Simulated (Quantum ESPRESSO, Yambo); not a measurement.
SiC (Moissanite), treated twice.

The structure is hexagonal, space group P6_3mc (No. 186). Conventional cell: a = 3.076 Å, b = 3.076 Å, c = 5.048 Å, α = 90.00°, β = 90.00°, γ = 120.00°. Nearest to Si lie 4 C at 1.87 to 1.94 Å. Nearest to C lie 4 Si at 1.87 to 1.94 Å. Farther neighbours are not listed.

```xyz
4
Lattice="3.0760 0.0000 0.0000 -1.5380 2.6639 0.0000 0.0000 0.0000 5.0480" Properties=species:S:1:pos:R:3 pbc="T T T"
Si    0.0000    1.7759    0.0000
Si    1.5380    0.8880    2.5240
C     0.0000    1.7759    1.9435
C     1.5380    0.8880    4.4675
```

The cell and positions come from the Crystallography Open Database and are kept as given unless a step says otherwise.

The first (Yambo, G0W0 on PBE, norm-conserving files, 3×3×4 mesh, 101 bands, screening to 129.3 eV, Godby-Needs plasmon pole) moved the gap on the mesh from 2.33 eV to 2.83 eV.

Q: What gap does the second give (Yambo, evGW on PBE, norm-conserving files, 3×3×4 mesh, 101 bands, screening to 129.3 eV, Godby-Needs plasmon pole, carried to self-consistency)?

3.12 eV, that is +0.29 eV from the first. Updating W too weakens the screening and widens the gap further.

The 3×3×4 mesh is coarse for this cell, which bears on the long-range parts of exchange and screening.

Measured cost of this study's runs, whether or not they are used above (PBE, SiC, 4 atoms, cutoff 74 Ry), all on 4 MPI ranks of Arm Neoverse V1, shared host:

| program | run | k-mesh | bands | runs | wall time |
| --- | --- | --- | --- | --- | --- |
| Quantum ESPRESSO's pw.x | SCF | 6×6×4 | – | 1 | 4.5 s |
| Quantum ESPRESSO's pw.x | states at fixed density | 3×3×4 | 101 | 1 | 6.3 s |

Each time is that of one step. Some steps read the files of earlier runs, which need not all be listed here.

[Paths, hosts, dates, memory and timing lines, banners, echoed tables and standing remarks are left out of the program output.]

[Logs are printed without paths, hosts, clocks, repeated set-up lines and the standing remarks that a program may print on its own settings, such as how far it seeks lower states.]

[Runs of the session that timed out or met a known fault of the program may be left out.]

[Hosts, paths, dates, database ids (printed as entryN), source tags and the programs' standing remarks are cut or masked in the printed files.]

[This study's Quantum ESPRESSO runs used version 7.5.]
